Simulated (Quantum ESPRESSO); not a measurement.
# GaN: band edges against volume, part 2 of 3

How do the gap and the masses of GaN follow its volume? The cell was relaxed beforehand at this level; its volume lies 2.9 % over that of the starting entry.

Quantum ESPRESSO 7.5; DFT PBE, scalar-relativistic, plane waves, PseudoDojo norm-conserving pseudopotentials, table sr-pbe-0.4.1-standard.

So far, gap (eV): step 4 (band edges, V/V0 = 1) 1.57; step 6 (cell volume -2.0 %) 1.71; step 8 (cell volume +2.0 %) 1.45.

**10. Band edges, V/V0 = 0.96**

File bands.in:

```
&control
  verbosity = 'high'
   calculation = 'bands'
   prefix = 'x'
   outdir = './tmp'
   pseudo_dir = './pseudo'
/
&system
  nbnd = 17
   ibrav = 0
   nat = 2
   ntyp = 2
   ecutwfc = 84.0
   occupations = 'smearing'
   smearing = 'gaussian'
   degauss = 0.001
/
&electrons
  diago_full_acc = .true.
  diago_thr_init = 1.0d-9
   conv_thr = 1.0d-10
   mixing_beta = 0.7
   electron_maxstep = 100
/
ATOMIC_SPECIES
 Ga     69.7230  Ga.upf
 N      14.0070  N.upf
CELL_PARAMETERS angstrom
     0.000000000    2.243992043    2.243992043
     2.243992043    0.000000000    2.243992043
     2.243992043    2.243992043    0.000000000
ATOMIC_POSITIONS crystal
 Ga     0.000000000   0.000000000   0.000000000
 N      0.250000000   0.250000000   0.250000000
K_POINTS crystal
 106
   0.000000000  0.000000000  0.000000000 1
   0.000000000  0.002857139  0.002857139 1
   0.002857139  0.000000000  0.002857139 1
   0.002857139  0.002857139  0.000000000 1
   0.002020303  0.002020303  0.004040605 1
  -0.002020303  0.002020303  0.000000000 1
   0.002020303  0.004040605  0.002020303 1
  -0.002020303  0.000000000  0.002020303 1
      [... 98 more points cut here ...]
```

Command:

```sh
$ OMP_NUM_THREADS=1 mpirun -n 4 pw.x -nk 4 -in bands.in > bands.out
```

The program printed:

```text
[banner, memory and clock lines left out]
Program PWSCF v.7.5

     Atomic positions and unit cell read from directory:
     ./tmp/x.save/

     Message from routine setup:
     using ibrav=0 with symmetry is DISCOURAGED, use correct ibrav instead

     G-vector sticks info

     bravais-lattice index     =            0
     lattice parameter (alat)  =       5.9970  a.u.
     unit-cell volume          =     152.5073 (a.u.)^3
     number of atoms/cell      =            2
     number of atomic types    =            2
     number of electrons       =        18.00
[...]
k = 0.0040 0.0000-0.0000 (  1989 PWs)   bands (ev):

    -5.2176  -2.7839  -2.7839  -2.7839  -2.4647  -2.4647  10.7946  10.7958
[...]
29.7329

          k = 0.0000 0.0040-0.0000 (  1989 PWs)   bands (ev):

[...]
29.7329

          k =-0.0000 0.0000 0.0040 (  1989 PWs)   bands (ev):

[...]
29.7329

     [... levels at further points cut ...]
          k = 0.0087-0.0087-0.0087 (  1989 PWs)   bands (ev):

    -5.2160  -2.7837  -2.7837  -2.7834  -2.4648  -2.4648  10.7717  10.7944
    10.7944  12.6581  21.2239  21.2361  21.2361  28.5928  29.6714  29.6714
    29.7205

     XML data file, pseudopotentials, collected wavefunctions
```

Run time: 7.5 s. Hardware: 4 MPI ranks of Arm Neoverse V2, shared host; peak memory 0.19 GiB.

Principal masses from central differences at 0.008 and 0.03 1/Å; none where several bands meet, where no mass tensor could be fitted or where the gap at the point is too small for a parabola; 0.04 and 0.08 1/Å away from Γ, extrapolated to zero step, since the plane-wave count jumps with k. Band extrema:

```tsv
band	point	k1	k2	k3	valleys in the zone	degeneracy	E - E_VBM (eV)	direct gap there (eV)	m1 (m_e)	m2 (m_e)	m3 (m_e)	DOS mass of one valley (m_e)	conductivity mass (m_e)	non-parabolicity (1/eV)
conduction	Γ	0	0	0	1	1	1.841	1.841	0.164	0.164	0.164	0.164	0.164	-
valence	Γ	0	0	0	1	3	0	1.841	-	-	-	-	-	-
```

The gap is 1.841 eV, +267 meV against the first member of the series.

**11. Cell, V/V0 = 1.04**

The cell differs from the one that the last finished run ended in (a 3.173 → 3.259 Å, b 3.173 → 3.259 Å, c 3.173 → 3.259 Å).

File scf.in:

```
&control
   calculation = 'scf'
   prefix = 'x'
   outdir = './tmp'
   pseudo_dir = './pseudo'
   tprnfor = .true.
   tstress = .true.
/
&system
   ibrav = 0
   nat = 2
   ntyp = 2
   ecutwfc = 84.0
   occupations = 'smearing'
   smearing = 'gaussian'
   degauss = 0.001
/
&electrons
   conv_thr = 1.0d-10
   mixing_beta = 0.7
   electron_maxstep = 100
/
ATOMIC_SPECIES
 Ga     69.7230  Ga.upf
 N      14.0070  N.upf
CELL_PARAMETERS angstrom
     0.000000000    2.304669643    2.304669643
     2.304669643    0.000000000    2.304669643
     2.304669643    2.304669643    0.000000000
ATOMIC_POSITIONS crystal
 Ga     0.000000000   0.000000000   0.000000000
 N      0.250000000   0.250000000   0.250000000
K_POINTS automatic
 8 8 8 0 0 0
```

Command:

```sh
$ OMP_NUM_THREADS=1 mpirun -n 4 pw.x -nk 4 -in scf.in > scf.out
```

The program printed:

```text
[banner, memory and clock lines left out]
Program PWSCF v.7.5

     Message from routine setup:
     using ibrav=0 with symmetry is DISCOURAGED, use correct ibrav instead

     G-vector sticks info

     bravais-lattice index     =            0
     lattice parameter (alat)  =       6.1592  a.u.
     unit-cell volume          =     165.2162 (a.u.)^3
     number of atoms/cell      =            2
     number of atomic types    =            2
[...]
Total force =     0.000000     Total SCF correction =     0.000000

     Computing stress (Cartesian axis) and pressure

          total   stress  (Ry/bohr**3)                   (kbar)     P=      -61.83
  -0.00042034  -0.00000000  -0.00000000          -61.83       -0.00       -0.00
  -0.00000000  -0.00042034   0.00000000           -0.00      -61.83        0.00
  -0.00000000   0.00000000  -0.00042034           -0.00        0.00      -61.83

     XML data file, charge density, pseudopotentials, collected wavefunctions
[key lines of the parts left out:]
!    total energy              =    -173.75917471 Ry
the Fermi energy is    10.2968 ev
convergence has been achieved in  12 iterations
```

Elapsed: 4.1 s, on 4 MPI ranks; peak memory 0.19 GiB; 16 s of CPU time.

The pressure is -6.18 GPa.

The run ends at a pressure of -6.18 GPa.

**12. Band edges, V/V0 = 1.04**

File bands.in:

```
&control
  verbosity = 'high'
   calculation = 'bands'
   prefix = 'x'
   outdir = './tmp'
   pseudo_dir = './pseudo'
/
&system
  nbnd = 17
   ibrav = 0
   nat = 2
   ntyp = 2
   ecutwfc = 84.0
   occupations = 'smearing'
   smearing = 'gaussian'
   degauss = 0.001
/
&electrons
  diago_full_acc = .true.
  diago_thr_init = 1.0d-9
   conv_thr = 1.0d-10
   mixing_beta = 0.7
   electron_maxstep = 100
/
ATOMIC_SPECIES
 Ga     69.7230  Ga.upf
 N      14.0070  N.upf
CELL_PARAMETERS angstrom
     0.000000000    2.304669643    2.304669643
     2.304669643    0.000000000    2.304669643
     2.304669643    2.304669643    0.000000000
ATOMIC_POSITIONS crystal
 Ga     0.000000000   0.000000000   0.000000000
 N      0.250000000   0.250000000   0.250000000
K_POINTS crystal
 106
   0.000000000  0.000000000  0.000000000 1
   0.000000000  0.002934397  0.002934397 1
   0.002934397  0.000000000  0.002934397 1
   0.002934397  0.002934397  0.000000000 1
   0.002074932  0.002074932  0.004149863 1
  -0.002074932  0.002074932  0.000000000 1
   0.002074932  0.004149863  0.002074932 1
  -0.002074932  0.000000000  0.002074932 1
      [... 98 more points cut here ...]
```

Command:

```sh
$ OMP_NUM_THREADS=1 mpirun -n 4 pw.x -nk 4 -in bands.in > bands.out
```

The program printed:

```text
[banner, memory and clock lines left out]
Program PWSCF v.7.5

     Atomic positions and unit cell read from directory:
     ./tmp/x.save/

     Message from routine setup:
     using ibrav=0 with symmetry is DISCOURAGED, use correct ibrav instead

     G-vector sticks info

     bravais-lattice index     =            0
     lattice parameter (alat)  =       6.1592  a.u.
     unit-cell volume          =     165.2162 (a.u.)^3
     number of atoms/cell      =            2
     number of atomic types    =            2
     number of electrons       =        18.00
[...]
k = 0.0041 0.0000-0.0000 (  2109 PWs)   bands (ev):

    -5.8164  -3.9709  -3.9709  -3.9709  -3.7252  -3.7252   9.5417   9.5434
[...]
27.8769

          k = 0.0000 0.0041-0.0000 (  2109 PWs)   bands (ev):

[...]
27.8769

          k =-0.0000 0.0000 0.0041 (  2109 PWs)   bands (ev):

[...]
27.8769

     [... levels at further points cut ...]
          k = 0.0090-0.0090-0.0090 (  2109 PWs)   bands (ev):

    -5.8149  -3.9708  -3.9708  -3.9703  -3.7252  -3.7252   9.5131   9.5420
     9.5420  10.8909  19.4587  19.4713  19.4713  26.2640  27.8133  27.8133
    27.8595

     XML data file, pseudopotentials, collected wavefunctions
```

Elapsed: 7.7 s, on 4 MPI ranks; peak memory 0.19 GiB.

Principal masses from central differences at 0.008 and 0.03 1/Å; none where several bands meet, where no mass tensor could be fitted or where the gap at the point is too small for a parabola; 0.04 and 0.08 1/Å away from Γ, extrapolated to zero step, since the plane-wave count jumps with k. Band extrema:

```tsv
band	point	k1	k2	k3	valleys in the zone	degeneracy	E - E_VBM (eV)	direct gap there (eV)	m1 (m_e)	m2 (m_e)	m3 (m_e)	DOS mass of one valley (m_e)	conductivity mass (m_e)	non-parabolicity (1/eV)
conduction	Γ	0	0	0	1	1	1.32	1.32	0.124	0.124	0.124	0.124	0.124	-
valence	Γ	0	0	0	1	3	0	1.32	-	-	-	-	-	-
```

The gap is 1.320 eV, -255 meV against the first member of the series.

**13. Cell, V/V0 = 0.94**

The cell differs from the one that the last finished run ended in (a 3.259 → 3.151 Å, b 3.259 → 3.151 Å, c 3.259 → 3.151 Å).

scf.in: that of step 11 with these lines changed.

```diff
@@ -26,5 +26,5 @@
 CELL_PARAMETERS angstrom
-     0.000000000    2.304669643    2.304669643
-     2.304669643    0.000000000    2.304669643
-     2.304669643    2.304669643    0.000000000
+     0.000000000    2.228299277    2.228299277
+     2.228299277    0.000000000    2.228299277
+     2.228299277    2.228299277    0.000000000
 ATOMIC_POSITIONS crystal
```

Command:

```sh
$ OMP_NUM_THREADS=1 mpirun -n 4 pw.x -nk 4 -in scf.in > scf.out
```

The program printed:

```text
[banner, memory and clock lines left out]
Program PWSCF v.7.5

     Message from routine setup:
     using ibrav=0 with symmetry is DISCOURAGED, use correct ibrav instead

     G-vector sticks info

     bravais-lattice index     =            0
     lattice parameter (alat)  =       5.9551  a.u.
     unit-cell volume          =     149.3300 (a.u.)^3
     number of atoms/cell      =            2
     number of atomic types    =            2
[...]
Total force =     0.000000     Total SCF correction =     0.000000

     Computing stress (Cartesian axis) and pressure

          total   stress  (Ry/bohr**3)                   (kbar)     P=      122.46
   0.00083247   0.00000000   0.00000000          122.46        0.00        0.00
   0.00000000   0.00083247   0.00000000            0.00      122.46        0.00
   0.00000000   0.00000000   0.00083247            0.00        0.00      122.46

     XML data file, charge density, pseudopotentials, collected wavefunctions
[key lines of the parts left out:]
!    total energy              =    -173.75678291 Ry
the Fermi energy is    12.1293 ev
convergence has been achieved in  12 iterations
```

Wall time 4.1 s (4 MPI ranks); peak memory 0.2 GiB.

The pressure is 12.25 GPa.

The run ends at a pressure of 12.25 GPa.

**14. Band edges, V/V0 = 0.94**

File bands.in:

```
&control
  verbosity = 'high'
   calculation = 'bands'
   prefix = 'x'
   outdir = './tmp'
   pseudo_dir = './pseudo'
/
&system
  nbnd = 17
   ibrav = 0
   nat = 2
   ntyp = 2
   ecutwfc = 84.0
   occupations = 'smearing'
   smearing = 'gaussian'
   degauss = 0.001
/
&electrons
  diago_full_acc = .true.
  diago_thr_init = 1.0d-9
   conv_thr = 1.0d-10
   mixing_beta = 0.7
   electron_maxstep = 100
/
ATOMIC_SPECIES
 Ga     69.7230  Ga.upf
 N      14.0070  N.upf
CELL_PARAMETERS angstrom
     0.000000000    2.228299277    2.228299277
     2.228299277    0.000000000    2.228299277
     2.228299277    2.228299277    0.000000000
ATOMIC_POSITIONS crystal
 Ga     0.000000000   0.000000000   0.000000000
 N      0.250000000   0.250000000   0.250000000
K_POINTS crystal
 106
   0.000000000  0.000000000  0.000000000 1
   0.000000000  0.002837159  0.002837159 1
   0.002837159  0.000000000  0.002837159 1
   0.002837159  0.002837159  0.000000000 1
   0.002006174  0.002006174  0.004012348 1
  -0.002006174  0.002006174  0.000000000 1
   0.002006174  0.004012348  0.002006174 1
  -0.002006174  0.000000000  0.002006174 1
      [... 98 more points cut here ...]
```

Command:

```sh
$ OMP_NUM_THREADS=1 mpirun -n 4 pw.x -nk 4 -in bands.in > bands.out
```

The program printed:

```text
[banner, memory and clock lines left out]
Program PWSCF v.7.5

     Atomic positions and unit cell read from directory:
     ./tmp/x.save/

     Message from routine setup:
     using ibrav=0 with symmetry is DISCOURAGED, use correct ibrav instead

     G-vector sticks info

     bravais-lattice index     =            0
     lattice parameter (alat)  =       5.9551  a.u.
     unit-cell volume          =     149.3300 (a.u.)^3
     number of atoms/cell      =            2
     number of atomic types    =            2
     number of electrons       =        18.00
[...]
k = 0.0040 0.0000-0.0000 (  1917 PWs)   bands (ev):

    -5.0533  -2.4632  -2.4632  -2.4632  -2.1219  -2.1219  11.1422  11.1433
[...]
30.2409

          k = 0.0000 0.0040-0.0000 (  1917 PWs)   bands (ev):

[...]
30.2409

          k =-0.0000 0.0000 0.0040 (  1917 PWs)   bands (ev):

[...]
30.2409

     [... levels at further points cut ...]
          k = 0.0087-0.0087-0.0087 (  1917 PWs)   bands (ev):

    -5.0516  -2.4630  -2.4630  -2.4627  -2.1219  -2.1219  11.1203  11.1418
    11.1418  13.1422  21.7080  21.7201  21.7201  29.2235  30.1801  30.1801
    30.2308

     XML data file, pseudopotentials, collected wavefunctions
```

The job ended after 7.8 s (4 MPI ranks; peak memory 0.2 GiB).

Principal masses from central differences at 0.008 and 0.03 1/Å; none where several bands meet, where no mass tensor could be fitted or where the gap at the point is too small for a parabola; 0.04 and 0.08 1/Å away from Γ, extrapolated to zero step, since the plane-wave count jumps with k. Band extrema:

```tsv
band	point	k1	k2	k3	valleys in the zone	degeneracy	E - E_VBM (eV)	direct gap there (eV)	m1 (m_e)	m2 (m_e)	m3 (m_e)	DOS mass of one valley (m_e)	conductivity mass (m_e)	non-parabolicity (1/eV)
conduction	Γ	0	0	0	1	1	1.979	1.979	0.175	0.175	0.175	0.175	0.175	-
valence	Γ	0	0	0	1	3	0	1.979	-	-	-	-	-	-
```

The gap is 1.979 eV, +405 meV against the first member of the series.

**15. Cell, V/V0 = 1.06**

The cell differs from the one that the last finished run ended in (a 3.151 → 3.280 Å, b 3.151 → 3.280 Å, c 3.151 → 3.280 Å).

scf.in: that of step 13 with these lines changed.

```diff
@@ -26,5 +26,5 @@
 CELL_PARAMETERS angstrom
-     0.000000000    2.228299277    2.228299277
-     2.228299277    0.000000000    2.228299277
-     2.228299277    2.228299277    0.000000000
+     0.000000000    2.319349463    2.319349463
+     2.319349463    0.000000000    2.319349463
+     2.319349463    2.319349463    0.000000000
 ATOMIC_POSITIONS crystal
```

Command:

```sh
$ OMP_NUM_THREADS=1 mpirun -n 4 pw.x -nk 4 -in scf.in > scf.out
```

The program printed:

```text
[banner, memory and clock lines left out]
Program PWSCF v.7.5

     Message from routine setup:
     using ibrav=0 with symmetry is DISCOURAGED, use correct ibrav instead

     G-vector sticks info

     bravais-lattice index     =            0
     lattice parameter (alat)  =       6.1984  a.u.
     unit-cell volume          =     168.3934 (a.u.)^3
     number of atoms/cell      =            2
     number of atomic types    =            2
[...]
Total force =     0.000000     Total SCF correction =     0.000000

     Computing stress (Cartesian axis) and pressure

          total   stress  (Ry/bohr**3)                   (kbar)     P=      -88.12
  -0.00059901  -0.00000000   0.00000000          -88.12       -0.00        0.00
   0.00000000  -0.00059901   0.00000000            0.00      -88.12        0.00
   0.00000000  -0.00000000  -0.00059901            0.00       -0.00      -88.12

     XML data file, charge density, pseudopotentials, collected wavefunctions
[key lines of the parts left out:]
!    total energy              =    -173.75755333 Ry
the Fermi energy is     9.9680 ev
convergence has been achieved in  11 iterations
```

The job ended after 4.5 s (4 MPI ranks; peak memory 0.2 GiB).

The pressure is -8.81 GPa.

The run ends at a pressure of -8.81 GPa.

**16. Band edges, V/V0 = 1.06**

File bands.in:

```
&control
  verbosity = 'high'
   calculation = 'bands'
   prefix = 'x'
   outdir = './tmp'
   pseudo_dir = './pseudo'
/
&system
  nbnd = 17
   ibrav = 0
   nat = 2
   ntyp = 2
   ecutwfc = 84.0
   occupations = 'smearing'
   smearing = 'gaussian'
   degauss = 0.001
/
&electrons
  diago_full_acc = .true.
  diago_thr_init = 1.0d-9
   conv_thr = 1.0d-10
   mixing_beta = 0.7
   electron_maxstep = 100
/
ATOMIC_SPECIES
 Ga     69.7230  Ga.upf
 N      14.0070  N.upf
CELL_PARAMETERS angstrom
     0.000000000    2.319349463    2.319349463
     2.319349463    0.000000000    2.319349463
     2.319349463    2.319349463    0.000000000
ATOMIC_POSITIONS crystal
 Ga     0.000000000   0.000000000   0.000000000
 N      0.250000000   0.250000000   0.250000000
K_POINTS crystal
 106
   0.000000000  0.000000000  0.000000000 1
   0.000000000  0.002953087  0.002953087 1
   0.002953087  0.000000000  0.002953087 1
   0.002953087  0.002953087  0.000000000 1
   0.002088148  0.002088148  0.004176296 1
  -0.002088148  0.002088148  0.000000000 1
   0.002088148  0.004176296  0.002088148 1
  -0.002088148  0.000000000  0.002088148 1
      [... 98 more points cut here ...]
```

Command:

```sh
$ OMP_NUM_THREADS=1 mpirun -n 4 pw.x -nk 4 -in bands.in > bands.out
```

The program printed:

```text
[banner, memory and clock lines left out]
Program PWSCF v.7.5

     Atomic positions and unit cell read from directory:
     ./tmp/x.save/

     Message from routine setup:
     using ibrav=0 with symmetry is DISCOURAGED, use correct ibrav instead

     G-vector sticks info

     bravais-lattice index     =            0
     lattice parameter (alat)  =       6.1984  a.u.
     unit-cell volume          =     168.3934 (a.u.)^3
     number of atoms/cell      =            2
     number of atomic types    =            2
     number of electrons       =        18.00
[...]
k = 0.0042 0.0000-0.0000 (  2133 PWs)   bands (ev):

    -5.9532  -4.2457  -4.2457  -4.2457  -4.0151  -4.0151   9.2588   9.2606
[...]
27.4523

          k = 0.0000 0.0042-0.0000 (  2133 PWs)   bands (ev):

[...]
27.4523

          k =-0.0000 0.0000 0.0042 (  2133 PWs)   bands (ev):

[...]
27.4523

     [... levels at further points cut ...]
          k = 0.0090-0.0090-0.0090 (  2136 PWs)   bands (ev):

    -5.9518  -4.2456  -4.2456  -4.2450  -4.0152  -4.0152   9.2281   9.2593
     9.2593  10.4874  19.0558  19.0684  19.0684  25.7277  27.3881  27.3881
    27.4341

     XML data file, pseudopotentials, collected wavefunctions
```

Wall time 9.4 s (4 MPI ranks); peak memory 0.2 GiB; 37 s of CPU time.

Principal masses from central differences at 0.008 and 0.03 1/Å; none where several bands meet, where no mass tensor could be fitted or where the gap at the point is too small for a parabola; 0.04 and 0.08 1/Å away from Γ, extrapolated to zero step, since the plane-wave count jumps with k. Band extrema:

```tsv
band	point	k1	k2	k3	valleys in the zone	degeneracy	E - E_VBM (eV)	direct gap there (eV)	m1 (m_e)	m2 (m_e)	m3 (m_e)	DOS mass of one valley (m_e)	conductivity mass (m_e)	non-parabolicity (1/eV)
conduction	Γ	0	0	0	1	1	1.197	1.197	0.114	0.114	0.114	0.114	0.114	0.84
valence	Γ	0	0	0	1	3	0	1.197	-	-	-	-	-	-
```

The gap is 1.197 eV, -378 meV against the first member of the series.

**17. Cell, V/V0 = 0.91**

The cell differs from the one that the last finished run ended in (a 3.280 → 3.117 Å, b 3.280 → 3.117 Å, c 3.280 → 3.117 Å).

scf.in: that of step 15 with these lines changed.

```diff
@@ -26,5 +26,5 @@
 CELL_PARAMETERS angstrom
-     0.000000000    2.319349463    2.319349463
-     2.319349463    0.000000000    2.319349463
-     2.319349463    2.319349463    0.000000000
+     0.000000000    2.204337213    2.204337213
+     2.204337213    0.000000000    2.204337213
+     2.204337213    2.204337213    0.000000000
 ATOMIC_POSITIONS crystal
```

Command:

```sh
$ OMP_NUM_THREADS=1 mpirun -n 4 pw.x -nk 4 -in scf.in > scf.out
```

The program printed:

```text
[banner, memory and clock lines left out]
Program PWSCF v.7.5

     Message from routine setup:
     using ibrav=0 with symmetry is DISCOURAGED, use correct ibrav instead

     G-vector sticks info

     bravais-lattice index     =            0
     lattice parameter (alat)  =       5.8910  a.u.
     unit-cell volume          =     144.5642 (a.u.)^3
     number of atoms/cell      =            2
     number of atomic types    =            2
[...]
Total force =     0.000000     Total SCF correction =     0.000000

     Computing stress (Cartesian axis) and pressure

          total   stress  (Ry/bohr**3)                   (kbar)     P=      200.24
   0.00136123   0.00000000  -0.00000000          200.24        0.00       -0.00
   0.00000000   0.00136123  -0.00000000            0.00      200.24       -0.00
   0.00000000  -0.00000000   0.00136123            0.00       -0.00      200.24

     XML data file, charge density, pseudopotentials, collected wavefunctions
[key lines of the parts left out:]
!    total energy              =    -173.75158494 Ry
the Fermi energy is    12.7499 ev
convergence has been achieved in  12 iterations
```

Elapsed: 4.1 s, on 4 MPI ranks; peak memory 0.2 GiB.

The pressure is 20.02 GPa.

The run ends at a pressure of 20.02 GPa.

(Continued in part 3 of 3.)

[Launcher and loader lines and one remark on files are left out of these logs.]

[Logs are printed without paths, hosts, clocks, repeated set-up lines and the standing remarks that a program may print on its own settings, such as how far it seeks lower states.]

[Hosts, paths, dates, database ids (printed as entryN), source tags and the programs' standing remarks are cut or masked in the printed files.]
